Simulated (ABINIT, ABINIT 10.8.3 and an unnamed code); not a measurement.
# K2H6Pt (Fm-3m): one GW calculation in two programs

At matched settings, how closely do two programs agree for K2H6Pt (Fm-3m)?

Program: ABINIT 10.8.3 and the unnamed code. Level of theory: LDA and many-body steps on it, plane waves. Results are calculated unless marked as measured.

### 1. Starting point

Symmetry: Fm-3m, No. 225, cubic system. Conventional cell: a = 8.120 Å, b = 8.120 Å, c = 8.120 Å, α = 90.00°, β = 90.00°, γ = 90.00°. Nearest to K lie 12 H at 2.90 Å. Nearest to H lie 1 Pt at 1.64 Å and 4 H at 2.32 Å and 4 K at 2.90 Å. Pt has 6 H at 1.64 Å nearest. Farther neighbours are not listed.

Structure file:

```cif
data_structure
_symmetry_space_group_name_H-M 'Fm-3m'
_symmetry_Int_Tables_number 225
_cell_length_a 8.1200
_cell_length_b 8.1200
_cell_length_c 8.1200
_cell_angle_alpha 90.000
_cell_angle_beta 90.000
_cell_angle_gamma 90.000
_cell_volume 535.40
loop_
_atom_site_label
_atom_site_type_symbol
_atom_site_symmetry_multiplicity
_atom_site_Wyckoff_symbol
_atom_site_fract_x
_atom_site_fract_y
_atom_site_fract_z
_atom_site_occupancy
K1 K 8 c 0.25000 0.25000 0.75000 1
H1 H 24 e 0.00000 0.00000 0.79786 1
Pt1 Pt 4 a 0.00000 0.00000 0.00000 1
```

The cell and positions are those that the Materials Project relaxed with its own functionals (PBE, PBE+U or r2SCAN), kept fixed. Spin-orbit coupling is left out unless a step names it.

### 2. Empty states on the mesh, 2×2×2 mesh, 260 bands

This step: ABINIT 10.8.3; DFT, LDA, plane waves, norm-conserving pseudopotentials.

The sums over transitions need many empty states on a uniform mesh; this step solves for them.

Contents of run.abi:

```
acell 3*1.0 Angstrom
rprim 
  0.000000000000 4.060020550000 4.060020550000
  4.060020550000 0.000000000000 4.060020550000
  4.060020550000 4.060020550000 0.000000000000
ntypat 3
znucl 19 1 78
natom 9
typat 1 1 2 2 2 2 2 2 3
xred 
  0.750000000000 0.750000000000 0.750000000000
  0.250000000000 0.250000000000 0.250000000000
  0.797862200000 0.797862200000 0.202137800000
  0.202137800000 0.797862200000 0.202137800000
  0.797862200000 0.202137800000 0.202137800000
  0.202137800000 0.202137800000 0.797862200000
  0.797862200000 0.202137800000 0.797862200000
  0.202137800000 0.797862200000 0.797862200000
  0.000000000000 0.000000000000 0.000000000000
pp_dirpath "pseudos"
pseudos "K.upf, H.upf, Pt.upf"
ecut 34
ngkpt 2 2 2
nshiftk 1
shiftk 0 0 0
kptopt 1
chksymbreak 0
iscf -2
irdden 1
istwfk *1
nband 260
nbdbuf 22
tolwfr 1e-09
nstep 60
prtvol 0
indata_prefix "in"
outdata_prefix "out"
tmpdata_prefix "tmp"
```

Launch:

```
> OMP_NUM_THREADS=1 mpirun -n 4 abinit run.abi > log
```

Numbers of over 12 decimals in the logs are rounded to 6 here.

The log of the run:

```text
.Version 10.8.3 of ABINIT. v10.8.2 released Aug 2026.

 Symmetries : space group Fm -3 m (#225); Bravais cF (face-center cubic)
[... echo of the input left out ...]
== DATASET  1 ==================================================================
-   mpi_nproc: 4, omp_nthreads: 1 (-1 if OMP is not activated)
-    --> not optimal distribution: autoparal keyword recommended in input file <--

--- !DatasetInfo
iteration_state: {dtset: 1, }
dimensions: {natom: 9, nkpt: 3, mband: 260, nsppol: 1, nspinor: 1, nspden: 1, mpw: 8609, }
cutoff_energies: {ecut:  34.0, pawecutdg:  -1.0, }
[...]
2.78875    2.78875    2.83249    2.83249    2.83249    2.83558    2.84195    2.86160
   2.86160    2.86160    2.88113    2.88810    2.88811    2.88818    2.90726    2.90777
   2.91621    2.91713    2.92825    2.92988
 prteigrs : prtvol=0 or 1, do not print more k-points.

== END DATASET(S) ==============================================================
================================================================================

 -outvars: echo values of variables after computation  --------
            nband         260
             nkpt           3
          spgroup         225
 [... the other variables as echoed above ...]

 Calculation completed.
```

The job ended after 2.8 min (4 MPI ranks of Arm Neoverse V1, shared host; peak memory 0.45 GiB; 11 min of CPU time).

This step gave:

```
gap                                                           : 3.719 eV
k of the valence top                                          : 0.5, 0, 0
k of the conduction bottom                                    : 0.5, 0.5, 0
least direct gap                                              : 3.838 eV
k points computed                                             : 3
lowest point of the top converged band, above the valence top : 74.7282 eV
```

On this mesh the gap is 3.719 eV.

The density comes from a self-consistent run that is not shown.

### 3. Screening, 2×2×2 mesh, 109 bands, screening to 114.3 eV

The RPA dielectric matrix is built and inverted for each q.

This step: RPA screening on LDA, plane waves, norm-conserving pseudopotentials.

run.abi: that of step 2 with these lines changed.

```diff
@@ -27,10 +27,11 @@
 chksymbreak 0
-iscf -2
-irdden 1
 istwfk *1
-nband 260
-nbdbuf 22
-tolwfr 1e-09
-nstep 60
-prtvol 0
+occopt 1
+irdwfk 1
+optdriver 3
+nband 109
+ecuteps 4.2
+inclvkb 2
+awtr 1
+symchi 1
 indata_prefix "in"
```

The log of the run:

```text
.Version 10.8.3 of ABINIT. v10.8.2 released Aug 2026.

 Symmetries : space group Fm -3 m (#225); Bravais cF (face-center cubic)
[... echo of the input left out ...]
== DATASET  1 ==================================================================
-   mpi_nproc: 4, omp_nthreads: 1 (-1 if OMP is not activated)

--- !DatasetInfo
iteration_state: {dtset: 1, }
dimensions: {natom: 9, nkpt: 3, mband: 109, nsppol: 1, nspinor: 1, nspden: 1, mpw: 8609, }
cutoff_energies: {ecut:  34.0, pawecutdg:  -1.0, }
electrons: {nelect:   4.20000000E+01, charge:   0.00000000E+00, occopt:   1.00000000E+00, tsmear:   1.00000000E-02, }

 SCREENING: Calculation of the susceptibility and dielectric matrices

 Based on a program developped by R.W. Godby, V. Olevano, G. Onida, and L. Reining.
 Incorporated in ABINIT by V. Olevano, G.-M. Rignanese, and M. Torrent.
.Using double precision arithmetic ; gwpc =  8

[... cell and pseudopotentials left out ...]
--------------------------------------------------------------------------------

 ==== K-mesh for the wavefunctions ====
 Number of points in the irreducible wedge :     3
[... list of points left out ...]
 Together with 48 symmetry operations and time-reversal symmetry
 yields     8 points in the full Brillouin Zone.

 ==== Q-mesh for the screening function ====
 Number of points in the irreducible wedge :     3
[... list of points left out ...]
 Together with 48 symmetry operations and time-reversal symmetry
 yields     8 points in the full Brillouin Zone.

 setmesh: FFT mesh size selected  =    40x   40x   40
          total number of points  =        64000

 vcoul_init : cutoff-mode = AUXILIARY_FUNCTION
 q-points for optical limit:   1
     1)      0.000010    0.000020    0.000030

- screening: taking advantage of time-reversal symmetry
- Maximum band index for partially occupied states nbvw = 21
- Remaining bands to be divided among processors   nbcw = 88
- Number of bands treated by each node ~22

 Number of electrons calculated from density =   42.0000; Expected =   42.0000
 average of density, n =  0.046498
 r_s =    1.7251
 omega_plasma =   20.8005 [eV]

 calculating chi0 at frequencies [eV] :
  1    0.000000E+00    0.000000E+00
  2    0.000000E+00    2.080054E+01

--------------------------------------------------------------------------------
  q-point number  1        q = ( 0.000000, 0.000000, 0.000000) [r.l.u.]
--------------------------------------------------------------------------------
[... chi0 elements left out ...]
 For q-point:  0.000010 0.000020 0.000030
  dielectric constant =   3.0019
  dielectric constant without local fields =   3.8678

  Average fulfillment of the sum rule on Im[epsilon] for q-point    1 :     56.48  [%]
[... wings left out ...]
  q-point number  2        q = ( 0.500000, 0.000000, 0.000000) [r.l.u.]
--------------------------------------------------------------------------------
[... chi0 elements left out ...]
  Average fulfillment of the sum rule on Im[epsilon] for q-point    2 :     63.41  [%]

 [... 1 further q-points ...]
```

It took 19 s on 4 MPI ranks; peak memory 1.5 GiB; 77 s of CPU time.

This step gave:

* ε∞ with local fields, on this mesh, along the program's q direction: 3.002
* the same without local fields: 3.868
* plasma frequency: 20.80 eV
* plane waves in the screening matrix: 339

Local fields lower ε∞ by 22 %. On a Γ-centred mesh this coarse the value itself is usually too large, while a short band sum pulls it down.

### 4. ABINIT, norm-conserving, Godby-Needs plasmon pole

The self-energy is evaluated for the states that the input lists, and the levels follow from it, in one-shot runs by the linearised quasiparticle equation.

This step: G0W0 on LDA, plane waves, norm-conserving pseudopotentials.

run.abi: that of step 3 with these lines changed.

```diff
@@ -30,8 +30,19 @@
 irdwfk 1
-optdriver 3
+optdriver 4
 nband 109
+gwcalctyp 0
+ecutsigx 34
+symsigma 1
+nkptgw 3
+kptgw 
+  0.5000000000 0.0000000000 0.0000000000
+  0.5000000000 0.5000000000 0.0000000000
+  0.0000000000 0.0000000000 0.0000000000
+bdgw 
+  20 23
+  20 23
+  19 24
 ecuteps 4.2
-inclvkb 2
-awtr 1
-symchi 1
+irdscr 1
+ppmodel 1
 indata_prefix "in"
```

The log of the run:

```text
.Version 10.8.3 of ABINIT. v10.8.2 released Aug 2026.

 Symmetries : space group Fm -3 m (#225); Bravais cF (face-center cubic)
[... echo of the input left out ...]
== DATASET  1 ==================================================================
-   mpi_nproc: 4, omp_nthreads: 1 (-1 if OMP is not activated)

--- !DatasetInfo
iteration_state: {dtset: 1, }
dimensions: {natom: 9, nkpt: 3, mband: 109, nsppol: 1, nspinor: 1, nspden: 1, mpw: 8609, }
cutoff_energies: {ecut:  34.0, pawecutdg:  -1.0, }
electrons: {nelect:   4.20000000E+01, charge:   0.00000000E+00, occopt:   1.00000000E+00, tsmear:   1.00000000E-02, }

 SIGMA: Calculation of the GW corrections

 Based on a program developped by R.W. Godby, V. Olevano, G. Onida, and L. Reining.
 Incorporated in ABINIT by V. Olevano, G.-M. Rignanese, and M. Torrent.
.Using double precision arithmetic ; gwpc =  8

[... cell and pseudopotentials left out ...]
--------------------------------------------------------------------------------

 ==== K-mesh for the wavefunctions ====
 Number of points in the irreducible wedge :     3
[... list of points left out ...]
 Together with 48 symmetry operations and time-reversal symmetry
 yields     8 points in the full Brillouin Zone.

 ==== Q-mesh for screening function ====
 Number of points in the irreducible wedge :     3
[... list of points left out ...]
 Together with 48 symmetry operations and time-reversal symmetry
 yields     8 points in the full Brillouin Zone.

 vcoul_init : cutoff-mode = AUXILIARY_FUNCTION
 q-points for optical limit:   1
     1)      0.000010    0.000020    0.000030
 setmesh: FFT mesh size selected  =    60x   60x   60
          total number of points  =       216000

 Number of electrons calculated from density =   42.0000; Expected =   42.0000
 average of density, n =  0.046498
 r_s =    1.7251
 omega_plasma =   20.8005 [eV]

 === KS Band Gaps ===
  >>>> For spin  1
   Minimum direct gap =   3.8383 [eV], located at k-point      :   0.5000  0.5000  0.0000
   Fundamental gap    =   3.7189 [eV], Top of valence bands at :   0.5000  0.0000  0.0000
                                       Bottom of conduction at :   0.5000  0.5000  0.0000
 SIGMA fundamental parameters:
 PLASMON POLE MODEL  1
 number of plane-waves for SigmaX                 8609
 number of plane-waves for SigmaC and W            339
 number of plane-waves for wavefunctions          8609
 number of bands                                   109
 number of independent spin polarizations            1
 number of spinorial components                      1
 number of k-points in IBZ                           3
 number of q-points in IBZ                           3
 number of symmetry operations                      48
 number of k-points in BZ                            8
 number of q-points in BZ                            8
 number of frequencies for dSigma/dE                 9
 frequency step for dSigma/dE [eV]                0.25
 number of omega for Sigma on real axis              0
 max omega for Sigma on real axis  [eV]           0.00
 zcut for avoiding poles [eV]                     0.10

 EPSILON^-1 parameters (SCR file):
 dimension of the eps^-1 matrix on file            339
 dimension of the eps^-1 matrix used               339
 number of plane-waves for wavefunctions          8609
 number of bands                                   109
 number of q-points in IBZ                           3
 number of frequencies                               2
 number of real frequencies                          1
 number of imag frequencies                          1

 matrix elements of self-energy operator (all in [eV])

 Perturbative Calculation

--- !SelfEnergy_ee
iteration_state: {dtset: 1, }
kpoint     : [   0.500,    0.000,    0.000, ]
spin       : 1
KS_gap     :    5.469
QP_gap     :    8.148
Delta_QP_KS:    2.679
data: !SigmaeeData |
     Band     E0 <VxcDFT>   SigX SigC(E0)      Z dSigC/dE  Sig(E)    E-E0       E
       20   0.204 -11.659 -14.635   1.861   0.822  -0.217 -12.576  -0.917  -0.713
       21   0.204 -11.659 -14.635   1.861   0.822  -0.217 -12.576  -0.917  -0.713
       22   5.673 -11.930  -7.508  -2.332   0.843  -0.186 -10.169   1.762   7.435
       23   5.673 -11.930  -7.508  -2.332   0.843  -0.186 -10.169   1.762   7.435

--- !SelfEnergy_ee
iteration_state: {dtset: 1, }
kpoint     : [   0.500,    0.500,    0.000, ]
spin       : 1
KS_gap     :    3.838
QP_gap     :    6.234
Delta_QP_KS:    2.396
data: !SigmaeeData |
     Band     E0 <VxcDFT>   SigX SigC(E0)      Z dSigC/dE  Sig(E)    E-E0       E
       20   0.084 -11.595 -14.627   1.857   0.822  -0.217 -12.561  -0.966  -0.881
       21   0.084 -11.595 -14.627   1.857   0.822  -0.217 -12.561  -0.966  -0.881
[...]
--- !SelfEnergy_ee
iteration_state: {dtset: 1, }
kpoint     : [   0.000,    0.000,    0.000, ]
spin       : 1
KS_gap     :    5.219
QP_gap     :    7.450
Delta_QP_KS:    2.232
data: !SigmaeeData |
     Band     E0 <VxcDFT>   SigX SigC(E0)      Z dSigC/dE  Sig(E)    E-E0       E
[...]
22   5.180  -7.814  -3.498  -2.796   0.859  -0.164  -6.507   1.307   6.486
       23   6.121 -12.607  -7.789  -2.421   0.842  -0.187 -10.588   2.019   8.140
       24   6.121 -12.607  -7.789  -2.421   0.842  -0.187 -10.588   2.019   8.140

 New Fermi energy :        8.683446E-02 Ha ,    2.362886E+00 eV

 === QP Band Gaps ===
  >>>> For spin  1
   Minimum direct gap =   6.2344 [eV], located at k-point      :   0.5000  0.5000  0.0000
   Fundamental gap    =   6.0662 [eV], Top of valence bands at :   0.5000  0.0000  0.0000
                                       Bottom of conduction at :   0.5000  0.5000  0.0000

== END DATASET(S) ==============================================================
================================================================================

 -outvars: echo values of variables after computation  --------
           etotal      0.0000000000E+00
            nband         109
             nkpt           3
          spgroup         225
 [... the other variables as echoed above ...]

 Calculation completed.
```

The job ended after 14 s (4 MPI ranks; peak memory 1 GiB; 57 s of CPU time).

Numbers from this step:

```
G0W0 gap on the points computed              : 6.066 eV
starting gap on the mesh                     : 3.719 eV
k of the valence top                         : 0.5, 0, 0
k of the conduction bottom                   : 0.5, 0.5, 0
Z at the valence top                         : 0.822
Z at the conduction bottom                   : 0.851
least direct G0W0 gap on the computed points : 6.234 eV
```

The gap on the mesh goes from 3.72 eV to 6.07 eV, a correction of +2.35 eV.

### 5. Screening, 2×2×2 mesh, 109 bands, screening to 114.3 eV

This step: RPA screening on LDA, plane waves, norm-conserving pseudopotentials.

run.abi: that of step 4 with these lines changed.

```diff
@@ -30,19 +30,14 @@
 irdwfk 1
-optdriver 4
+optdriver 3
 nband 109
-gwcalctyp 0
-ecutsigx 34
-symsigma 1
-nkptgw 3
-kptgw 
-  0.5000000000 0.0000000000 0.0000000000
-  0.5000000000 0.5000000000 0.0000000000
-  0.0000000000 0.0000000000 0.0000000000
-bdgw 
-  20 23
-  20 23
-  19 24
 ecuteps 4.2
-irdscr 1
-ppmodel 1
+inclvkb 2
+awtr 1
+symchi 1
+gwcalctyp 2
+nfreqre 16
+freqremax 40 eV
+nfreqim 8
+spmeth 1
+nomegasf 120
 indata_prefix "in"
```

The log of the run:

```text
.Version 10.8.3 of ABINIT. v10.8.2 released Aug 2026.

 Symmetries : space group Fm -3 m (#225); Bravais cF (face-center cubic)
[... echo of the input left out ...]
== DATASET  1 ==================================================================
-   mpi_nproc: 4, omp_nthreads: 1 (-1 if OMP is not activated)

--- !DatasetInfo
iteration_state: {dtset: 1, }
dimensions: {natom: 9, nkpt: 3, mband: 109, nsppol: 1, nspinor: 1, nspden: 1, mpw: 8609, }
cutoff_energies: {ecut:  34.0, pawecutdg:  -1.0, }
electrons: {nelect:   4.20000000E+01, charge:   0.00000000E+00, occopt:   1.00000000E+00, tsmear:   1.00000000E-02, }

 SCREENING: Calculation of the susceptibility and dielectric matrices

 Based on a program developped by R.W. Godby, V. Olevano, G. Onida, and L. Reining.
 Incorporated in ABINIT by V. Olevano, G.-M. Rignanese, and M. Torrent.
.Using double precision arithmetic ; gwpc =  8

[... cell and pseudopotentials left out ...]
--------------------------------------------------------------------------------

 ==== K-mesh for the wavefunctions ====
 Number of points in the irreducible wedge :     3
[... list of points left out ...]
 Together with 48 symmetry operations and time-reversal symmetry
 yields     8 points in the full Brillouin Zone.

 ==== Q-mesh for the screening function ====
 Number of points in the irreducible wedge :     3
[... list of points left out ...]
 Together with 48 symmetry operations and time-reversal symmetry
 yields     8 points in the full Brillouin Zone.

 setmesh: FFT mesh size selected  =    40x   40x   40
          total number of points  =        64000

 vcoul_init : cutoff-mode = AUXILIARY_FUNCTION
 q-points for optical limit:   1
     1)      0.000010    0.000020    0.000030

- screening: taking advantage of time-reversal symmetry
- Maximum band index for partially occupied states nbvw = 21
- Remaining bands to be divided among processors   nbcw = 88
- Number of bands treated by each node ~22

 Number of electrons calculated from density =   42.0000; Expected =   42.0000
 average of density, n =  0.046498
 r_s =    1.7251
 omega_plasma =   20.8005 [eV]

 calculating chi0 at frequencies [eV] :
  1    0.000000E+00    0.000000E+00
  2    2.666667E+00    0.000000E+00
  3    5.333333E+00    0.000000E+00
[...]
23    0.000000E+00    5.297535E+01
 24    0.000000E+00    7.458987E+01

--------------------------------------------------------------------------------
  q-point number  1        q = ( 0.000000, 0.000000, 0.000000) [r.l.u.]
--------------------------------------------------------------------------------
[... chi0 elements left out ...]
  [... further frequencies ...]

 No. of calculated frequencies >  15, stop printing
 For q-point:  0.000010 0.000020 0.000030
  dielectric constant =   3.0311
  dielectric constant without local fields =   3.9171

  Average fulfillment of the sum rule on Im[epsilon] for q-point    1 :     56.49  [%]
[... wings left out ...]
  q-point number  2        q = ( 0.500000, 0.000000, 0.000000) [r.l.u.]
--------------------------------------------------------------------------------
[... chi0 elements left out ...]
  [... further frequencies ...]

 No. of calculated frequencies >  15, stop printing
  Average fulfillment of the sum rule on Im[epsilon] for q-point    2 :     63.42  [%]

 [... 1 further q-points ...]
```

Wall time 25 s (4 MPI ranks); peak memory 2.3 GiB; 1.7 min of CPU time.

This step gave:

| Quantity | Value |
| --- | --- |
| ε∞ with local fields, on this mesh, along the program's q direction | 3.031 |
| the same without local fields | 3.917 |
| plasma frequency | 20.80 eV |
| plane waves in the screening matrix | 339 |

[end of part 1 of 3]

[Paths, hosts, dates, memory and timing lines, banners, echoed tables and standing remarks are left out of the program output.]

[Logs are printed without paths, hosts, clocks, repeated set-up lines and the standing remarks that a program may print on its own settings, such as how far it seeks lower states.]

[Runs of the session that timed out or met a known fault of the program may be left out.]

[Hosts, paths, dates, database ids (printed as entryN), source tags and the programs' standing remarks are cut or masked in the printed files.]

[G0W0 gaps are taken among the corrected bands and points alone; a level outside them can change the order at an edge.]

[Where the unnamed code stands beside ABINIT at settings called matched, ABINIT's density can come from a denser mesh and the files from another edition; pairs whose starting gaps differed by over 0.03 eV were left out, so agreement reads better than it is.]
